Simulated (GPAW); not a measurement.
# Cost against accuracy in the optics of Mo

How far do the settings move the optical read-outs of Mo?

Method: DFT, PBE, plane-wave PAW (GPAW data sets), scalar-relativistic, RPA, optical limit, in GPAW 26.7.0.

### Step 1. Starting point

It takes space group Im-3m (No. 229, cubic). Conventional cell: a = 3.147 Å, b = 3.147 Å, c = 3.147 Å, α = 90.00°, β = 90.00°, γ = 90.00°. Nearest to Mo lie 8 Mo at 2.73 Å.

As a file:

```cif
data_structure
_symmetry_space_group_name_H-M 'Im-3m'
_symmetry_Int_Tables_number 229
_cell_length_a 3.1468
_cell_length_b 3.1468
_cell_length_c 3.1468
_cell_angle_alpha 90.000
_cell_angle_beta 90.000
_cell_angle_gamma 90.000
_cell_volume 31.16
loop_
_atom_site_label
_atom_site_type_symbol
_atom_site_symmetry_multiplicity
_atom_site_Wyckoff_symbol
_atom_site_fract_x
_atom_site_fract_y
_atom_site_fract_z
_atom_site_occupancy
Mo1 Mo 2 a 0.00000 0.00000 0.00000 1
```

### Step 2. Ground state

First the ground state: is it a metal or has it a gap?

This step: DFT, PBE, plane-wave PAW (GPAW data sets), scalar-relativistic, ground state (GPAW 26.7.0).

gs.py reads:

```python
from ase import Atoms
from ase.dft.bandgap import bandgap
from gpaw import GPAW, PW, FermiDirac

atoms = Atoms(['Mo'],
              cell=[[-1.573415000000, 1.573415000000, 1.573415000000],
                    [1.573415000000, -1.573415000000, 1.573415000000],
                    [1.573415000000, 1.573415000000, -1.573415000000]],
              scaled_positions=[[0.000000000000, 0.000000000000, 0.000000000000]],
              pbc=[True, True, True])
atoms.calc = GPAW(mode=PW(450), xc='PBE', kpts={'size': (10, 10, 10), 'gamma': True},
                  occupations=FermiDirac(0.05), maxiter=150, txt='gs.txt')
print('energy (eV)', atoms.get_potential_energy())
print('Fermi level (eV)', atoms.calc.get_fermi_level())
print('valence electrons', atoms.calc.get_number_of_electrons())
print('gap (eV)', bandgap(atoms.calc, output=None)[0])
print('direct gap (eV)', bandgap(atoms.calc, direct=True, output=None)[0])
atoms.calc.write('gs.gpw')
```

Launch:

```
$ OMP_NUM_THREADS=1 python gs.py
```

Numbers of over 12 decimals in the logs are rounded to 6 here.

Output:

```text
__  _  _
 | _ |_)|_||  |
 |__||  | ||/\| - 26.7.0

Versions:
  Python: 3.12.14
  ASE:    3.29.0
  Numpy:  2.5.5
  Scipy:  1.18.1
  Libxc:  7.0.0

Input parameters:
  mode=PW(ecut=450.000000),
  kpts=MonkhorstPack(size=(10, 10, 10), gamma=True),
  maxiter=150,
  occupations=Occupations(name='fermi-dirac', width=0.05, fixmagmom=False),
  xc=XC(name='PBE')

Diagonalizing LCAO Hamiltonian
Converting LCAO to pw mode

[...]
| band index |      eig [eV] | occ [0-2] |
|          0 |       -47.722 |     2.000 |
|          1 |       -21.029 |     2.000 |
|          2 |       -21.029 |     2.000 |
[...]
|         11 |        39.794 |     0.000 |
|         12 |        43.631 |     0.000 |

No gap
No difference between direct/indirect transitions

--- standard output ---
energy (eV) -11.236816
Fermi level (eV) 13.694065
valence electrons 14.0
gap (eV) 0.0
direct gap (eV) 0.0
[key lines of the parts left out:]
Converged in 8 steps
Free energy:     -11.241007
dipole moment: (-5.884566, -5.884566, -5.884566)  # |e|*Ang
```

Elapsed: 5.5 s, on 1 thread of Arm Neoverse V1, shared host; peak memory 0.12 GiB.

Read-outs, printed or worked out from the files:

```
energy       : -11.24 eV
Fermi energy : 13.69 eV
electrons    : 14
```

There are states at the Fermi level within the smearing, so the occupations stay smeared and the carriers get a Drude term.

### Step 3. Bands for the response

The response needs many more empty bands than the density does.

This step: DFT, PBE, plane-wave PAW (GPAW data sets), scalar-relativistic, bands at fixed density (GPAW 26.7.0).

nscf.py reads:

```python
from ase.dft.bandgap import bandgap
from gpaw import GPAW, FermiDirac

calc = GPAW('gs.gpw').fixed_density(kpts={'size': (24, 24, 24), 'gamma': True}, nbands=24, convergence={'bands': 18},
                                    occupations=FermiDirac(0.05), txt='nscf.txt')
print('gap (eV)', bandgap(calc, output=None)[0])
print('direct gap (eV)', bandgap(calc, direct=True, output=None)[0])
print('top band over the Fermi level (eV)', min(calc.get_eigenvalues(kpt=k)[17] for k in range(len(calc.get_ibz_k_points()))) - calc.get_fermi_level())
calc.write('full.gpw', mode='all')
```

Launch:

```
$ OMP_NUM_THREADS=1 python nscf.py
```

Output:

```text
Diagonalizing LCAO Hamiltonian
Converting LCAO to pw mode
convergence criteria:
- Maximum integral of absolute [eigenst]ate change: 4e-08 eV^2 / valence electron
maximum number of iterations: 150

SCF iterations
|iter     |      energy | eigst |  dens |
|iter:   1||             | +2.88 |       |
|iter:   2||             | +0.41 |       |
|iter:   3||             | -1.69 |       |
|iter:   4||             | -3.97 |       |
|iter:   5||             | -6.03 |       |
|iter:   6||             | -7.57c|       |
SCF steps: 6
  __  _  _
 | _ |_)|_||  |
 |__||  | ||/\| - 26.7.0

Versions:
  Python: 3.12.14
  ASE:    3.29.0
  Numpy:  2.5.5
  Scipy:  1.18.1
  Libxc:  7.0.0

Input parameters:
  mode=PW(ecut=450.000000),
  convergence={'bands': 18},
  gpts=array([14, 14, 14]),
  kpts=MonkhorstPack(size=(24, 24, 24), gamma=True),
  maxiter=150,
  nbands=24,
  occupations=Occupations(name='fermi-dirac', width=0.05, fixmagmom=False),
  parallel={},
  xc=XC(name='PBE')

--- standard output ---
gap (eV) 0.0
direct gap (eV) 0.0
top band over the Fermi level (eV) 28.831042
```

Run time: 44 s. Hardware: 1 thread; peak memory 0.21 GiB.

### Step 4. Dielectric function, RPA

Local fields let the induced charge screen the field inside the cell, which as a rule lowers ε, most along directions where the density is uneven.

This step: DFT, PBE, plane-wave PAW (GPAW data sets), scalar-relativistic, RPA, optical limit (GPAW 26.7.0).

df.py reads:

```python
from gpaw.response.df import DielectricFunction

df = DielectricFunction('full.gpw', frequencies={'type': 'nonlinear', 'domega0': 0.03, 'omega2': 8},
                        ecut=30,
                        eta=0.15,
                        nbands=18,
                        rate=0.05,
                        txt='df.txt')
for direction in ['x']:
    df.get_dielectric_function(xc='RPA', direction=direction, filename=f'df_{direction}.csv')
```

Launch:

```
$ OMP_NUM_THREADS=1 python df.py
```

Output:

```text
Using integrator: PointIntegrator
NonLinearFrequencyDescriptor(from 0.000 to 99.342 eV, 540 points)
Nonperiodic BCs:  [False False False]
Using integrator: PointIntegrator
NonLinearFrequencyDescriptor(from 0.000 to 99.342 eV, 540 points)
Nonperiodic BCs:  [False False False]
Using integrator: PointIntegrator

Calculating chi0 body with:
    Ground state adapter containing:
    Number of spins: 1
    Number of kpoints: 13824
    Number of irreducible kpoints: 413
    Number of completely occupied states: 6
    Number of partially occupied states: 9

[...]
Integral kind: spectral function wings

Calculating drude chi0 with:
    Number of frequency points:540
    Plasma frequency decay rate: 0.05 eV

    Ground state adapter containing:
    Number of spins: 1
    Number of kpoints: 13824
    Number of irreducible kpoints: 413
    Number of completely occupied states: 6
    Number of partially occupied states: 9

Symmetries of q_c:
    Direct symmetries (Uq -> q): 48
    Indirect symmetries (TUq -> q): 0
In total 48 allowed symmetries.

413 groups of equivalent kpoints. 97.012442% reduction.

Integral kind: intraband
Plasma frequency:
[[8.67+0.j 0.  -0.j 0.  +0.j]
 [0.  -0.j 8.67+0.j 0.  -0.j]
 [0.  +0.j 0.  -0.j 8.67+0.j]]
```

Elapsed: 14 s, on 1 thread; peak memory 0.2 GiB.

Read-outs, printed or worked out from the files:

```
main peak of the optical conductivity above 1 eV, first axis : 4.188 eV
```

The Im ε, E ∥ x has structure finer than the step of the table below, so its rows give means over 0.5 eV, whole bins alone (the curve runs from 0.305 to 19.9 eV). Peaks (eV: height): 2.43: 29.0, 4.16: 25.2.

The Im ε, E ∥ x by photon energy; means over each step:

```csv
photon energy (eV),"Im ε, E ∥ x"
1.0,22.3
1.5,20.8
2.0,25.4
2.5,26.7
3.0,21.3
3.5,21.6
4.0,23.7
4.5,20.2
5.0,13.0
5.5,9.11
6.0,6.13
6.5,4.19
7.0,3.92
7.5,3.58
8.0,2.13
8.5,1.54
9.0,1.16
9.5,0.977
10.0,0.874
10.5,0.842
11.0,1.19
11.5,2.11
12.0,2.73
12.5,2.52
13.0,2.39
13.5,2.18
14.0,1.89
14.5,1.75
15.0,1.64
15.5,1.75
16.0,2.03
16.5,2.39
17.0,2.35
17.5,2.12
18.0,1.92
18.5,1.50
19.0,0.891
19.5,0.647
```

### Step 5. ALDA kernel

ALDA on top of RPA lets exchange and correlation respond too.

This step: DFT, PBE, plane-wave PAW (GPAW data sets), scalar-relativistic, linear-response TDDFT with the ALDA kernel, optical limit (GPAW 26.7.0).

df.py: that of step 4 with these lines changed.

```diff
@@ -9,2 +9,2 @@
 for direction in ['x']:
-    df.get_dielectric_function(xc='RPA', direction=direction, filename=f'df_{direction}.csv')
+    df.get_dielectric_function(xc='ALDA', direction=direction, filename=f'df_{direction}.csv')
```

Launch:

```
$ OMP_NUM_THREADS=1 python df.py
```

Output:

```text
Using integrator: PointIntegrator
NonLinearFrequencyDescriptor(from 0.000 to 99.342 eV, 540 points)
Nonperiodic BCs:  [False False False]
Using integrator: PointIntegrator
NonLinearFrequencyDescriptor(from 0.000 to 99.342 eV, 540 points)
Nonperiodic BCs:  [False False False]
Using integrator: PointIntegrator

Calculating chi0 body with:
    Ground state adapter containing:
    Number of spins: 1
    Number of kpoints: 13824
    Number of irreducible kpoints: 413
    Number of completely occupied states: 6
    Number of partially occupied states: 9

[...]
Integral kind: spectral function wings

Calculating drude chi0 with:
    Number of frequency points:540
    Plasma frequency decay rate: 0.05 eV

    Ground state adapter containing:
    Number of spins: 1
    Number of kpoints: 13824
    Number of irreducible kpoints: 413
    Number of completely occupied states: 6
    Number of partially occupied states: 9

Symmetries of q_c:
    Direct symmetries (Uq -> q): 48
    Indirect symmetries (TUq -> q): 0
In total 48 allowed symmetries.

413 groups of equivalent kpoints. 97.012442% reduction.

Integral kind: intraband
Plasma frequency:
[[8.67+0.j 0.  -0.j 0.  +0.j]
 [0.  -0.j 8.67+0.j 0.  -0.j]
 [0.  +0.j 0.  -0.j 8.67+0.j]]
```

Wall time 14 s (1 thread); peak memory 0.23 GiB.

The Im ε, base run = ALDA kernel has structure finer than the step of the table below, so its rows give means over 0.5 eV, whole bins alone (the curve runs from 0.305 to 19.9 eV). Peaks (eV: height): 2.43: 29.0, 4.16: 25.2.

The runs together. The Im ε, base run = ALDA kernel by photon energy; means over each step:

(Unchanged from step 4.)

The conductivity's main peak above 1 eV stays at 4.19 eV, at about the same cost with the bands' step included (this step alone took 14 s, against 14 s).

### Step 6. Carrier damping, 0.01 eV

The carriers' scattering rate is a typed number in the Drude term.

This step: DFT, PBE, plane-wave PAW (GPAW data sets), scalar-relativistic, RPA, optical limit (GPAW 26.7.0).

df.py reads:

```python
from gpaw.response.df import DielectricFunction

df = DielectricFunction('full.gpw', frequencies={'type': 'nonlinear', 'domega0': 0.03, 'omega2': 8},
                        ecut=30,
                        eta=0.15,
                        nbands=18,
                        rate=0.01,
                        txt='df.txt')
for direction in ['x']:
    df.get_dielectric_function(xc='RPA', direction=direction, filename=f'df_{direction}.csv')
```

Launch:

```
$ OMP_NUM_THREADS=1 python df.py
```

Output:

```text
Using integrator: PointIntegrator
NonLinearFrequencyDescriptor(from 0.000 to 99.342 eV, 540 points)
Nonperiodic BCs:  [False False False]
Using integrator: PointIntegrator
NonLinearFrequencyDescriptor(from 0.000 to 99.342 eV, 540 points)
Nonperiodic BCs:  [False False False]
Using integrator: PointIntegrator

Calculating chi0 body with:
    Ground state adapter containing:
    Number of spins: 1
    Number of kpoints: 13824
    Number of irreducible kpoints: 413
    Number of completely occupied states: 6
    Number of partially occupied states: 9

[...]
Integral kind: spectral function wings

Calculating drude chi0 with:
    Number of frequency points:540
    Plasma frequency decay rate: 0.01 eV

    Ground state adapter containing:
    Number of spins: 1
    Number of kpoints: 13824
    Number of irreducible kpoints: 413
    Number of completely occupied states: 6
    Number of partially occupied states: 9

Symmetries of q_c:
    Direct symmetries (Uq -> q): 48
    Indirect symmetries (TUq -> q): 0
In total 48 allowed symmetries.

413 groups of equivalent kpoints. 97.012442% reduction.

Integral kind: intraband
Plasma frequency:
[[8.67+0.j 0.  -0.j 0.  +0.j]
 [0.  -0.j 8.67+0.j 0.  -0.j]
 [0.  +0.j 0.  -0.j 8.67+0.j]]
```

Elapsed: 14 s, on 1 thread; peak memory 0.2 GiB.

The Im ε has structure finer than the step of the table below, so its rows give means over 0.5 eV, whole bins alone (the curve runs from 0.305 to 19.9 eV). Peaks (eV: height): base run 2.43: 29.0, 4.16: 25.2; carrier damping, 0.01 eV 2.43: 28.6, 4.16: 25.1.

The runs together. The Im ε by photon energy; means over each step:

```csv
photon energy (eV),base run,"carrier damping, 0.01 eV"
1.0,22.3,15.5
1.5,20.8,18.9
2.0,25.4,24.6
2.5,26.7,26.4
3.0,21.3,21.0
3.5,21.6,21.5
4.0,23.7,23.6
4.5,20.2,20.1
5.0,13.0,13.0
5.5,9.11,9.08
6.0,6.13,6.10
6.5,4.19,4.16
7.0,3.92,3.90
7.5,3.58,3.56
8.0,2.13,2.12
8.5,1.54,1.53
9.0,1.16,1.16
9.5,0.977,0.970
10.0,0.874,0.868
10.5,0.842,0.836
11.0,1.19,1.19
11.5,2.11,2.11
12.0,2.73,2.72
12.5,2.52,2.52
13.0,2.39,2.38
13.5,2.18,2.18
14.0,1.89,1.89
14.5,1.75,1.75
15.0,1.64,1.64
15.5,1.75,1.75
16.0,2.03,2.03
16.5,2.39,2.39
17.0,2.35,2.35
17.5,2.12,2.12
18.0,1.92,1.92
18.5,1.50,1.50
19.0,0.891,0.891
19.5,0.647,0.646
```

The conductivity's main peak above 1 eV stays at 4.19 eV, at about the same cost with the bands' step included (this step alone took 14 s, against 14 s).

### Step 7. Broadening, 0.5 eV

The broadening is typed; it stands in for lifetimes and for the finite mesh, and it sets peak heights.

df.py: that of step 6 with these lines changed.

```diff
@@ -4,5 +4,5 @@
                         ecut=30,
-                        eta=0.15,
+                        eta=0.5,
                         nbands=18,
-                        rate=0.01,
+                        rate=0.05,
                         txt='df.txt')
```

Launch:

```
$ OMP_NUM_THREADS=1 python df.py
```

Output:

```text
Using integrator: PointIntegrator
NonLinearFrequencyDescriptor(from 0.000 to 99.342 eV, 540 points)
Nonperiodic BCs:  [False False False]
Using integrator: PointIntegrator
NonLinearFrequencyDescriptor(from 0.000 to 99.342 eV, 540 points)
Nonperiodic BCs:  [False False False]
Using integrator: PointIntegrator

Calculating chi0 body with:
    Ground state adapter containing:
    Number of spins: 1
    Number of kpoints: 13824
    Number of irreducible kpoints: 413
    Number of completely occupied states: 6
    Number of partially occupied states: 9

[...]
Integral kind: spectral function wings

Calculating drude chi0 with:
    Number of frequency points:540
    Plasma frequency decay rate: 0.05 eV

    Ground state adapter containing:
    Number of spins: 1
    Number of kpoints: 13824
    Number of irreducible kpoints: 413
    Number of completely occupied states: 6
    Number of partially occupied states: 9

Symmetries of q_c:
    Direct symmetries (Uq -> q): 48
    Indirect symmetries (TUq -> q): 0
In total 48 allowed symmetries.

413 groups of equivalent kpoints. 97.012442% reduction.

Integral kind: intraband
Plasma frequency:
[[8.67+0.j 0.  -0.j 0.  +0.j]
 [0.  -0.j 8.67+0.j 0.  -0.j]
 [0.  +0.j 0.  -0.j 8.67+0.j]]
```

Run time: 14 s. Hardware: 1 thread; peak memory 0.2 GiB.

Read-outs, printed or worked out from the files:

| Property | Result |
| --- | --- |
| main peak of the optical conductivity above 1 eV, first axis | 4.219 eV |

The Im ε has structure finer than the step of the table below, so its rows give means over 0.5 eV, whole bins alone (the curve runs from 0.305 to 19.9 eV). Peaks (eV: height): base run 2.43: 29.0, 4.16: 25.2; broadening, 0.5 eV 2.36: 21.8.

The runs together. Im ε against photon energy; means over each step:

```csv
photon energy (eV),base run,"broadening, 0.5 eV"
1.0,22.3,20.6
1.5,20.8,18.4
2.0,25.4,20.8
2.5,26.7,21.5
3.0,21.3,20.0
3.5,21.6,19.6
4.0,23.7,19.5
4.5,20.2,17.0
5.0,13.0,12.9
5.5,9.11,9.47
6.0,6.13,6.91
6.5,4.19,5.17
7.0,3.92,4.31
7.5,3.58,3.61
8.0,2.13,2.69
8.5,1.54,2.05
9.0,1.16,1.64
9.5,0.977,1.39
10.0,0.874,1.27
10.5,0.842,1.29
11.0,1.19,1.55
11.5,2.11,2.03
12.0,2.73,2.36
12.5,2.52,2.37
13.0,2.39,2.27
13.5,2.18,2.12
14.0,1.89,1.96
14.5,1.75,1.83
15.0,1.64,1.76
15.5,1.75,1.82
16.0,2.03,1.98
16.5,2.39,2.13
17.0,2.35,2.12
17.5,2.12,1.97
18.0,1.92,1.75
18.5,1.50,1.43
19.0,0.891,1.05
19.5,0.647,0.815
```

The conductivity's main peak above 1 eV goes from 4.19 to 4.22 eV, at about the same cost with the bands' step included (this step alone took 14 s, against 14 s).

### Step 8. Runs side by side

Times include the step that made the bands; memory is that of the last step alone.

Times are for 1 thread of Arm Neoverse V1, shared host. The series side by side:

```csv
no.,run,"main peak of the optical conductivity above 1 eV, first axis (eV)",time,memory (GiB)
1,"dielectric function, RPA",4.188,58 s,0.2
2,ALDA kernel,4.188,58 s,0.23
3,"carrier damping, 0.01 eV",4.188,58 s,0.2
4,"broadening, 0.5 eV",4.219,58 s,0.2
```

### Step 9. What came out

| Property | Result |
| --- | --- |
| main peak of the optical conductivity above 1 eV, first axis | 4.19 eV |

The conductivity's main peak above 1 eV changes by under 1 % in “broadening, 0.5 eV”, “carrier damping, 0.01 eV” and “ALDA kernel”. The carriers' damping of 0.05 eV is typed, not computed; it shapes the response at the lowest energies. The sum runs over mesh points, so small or evenly spaced maxima can still be ripples of the mesh. In this version of GPAW the matrix elements of the optical limit are incomplete, which can lower ε − 1 by up to a tenth where first-row anions or d states rule, and shift it by more in d metals. GPAW's carrier term has the form −ωp²/(ω + i·rate)², which damps like twice the rate and fails at low energy, so the curves leave the lowest energies out.

[Machine, clock and banner lines and Python warnings are left out of the logs.]

[Logs are printed without paths, hosts, clocks, repeated set-up lines and the standing remarks that a program may print on its own settings, such as how far it seeks lower states.]

[Hosts, paths, dates, database ids (printed as entryN), source tags and the programs' standing remarks are cut or masked in the printed files.]
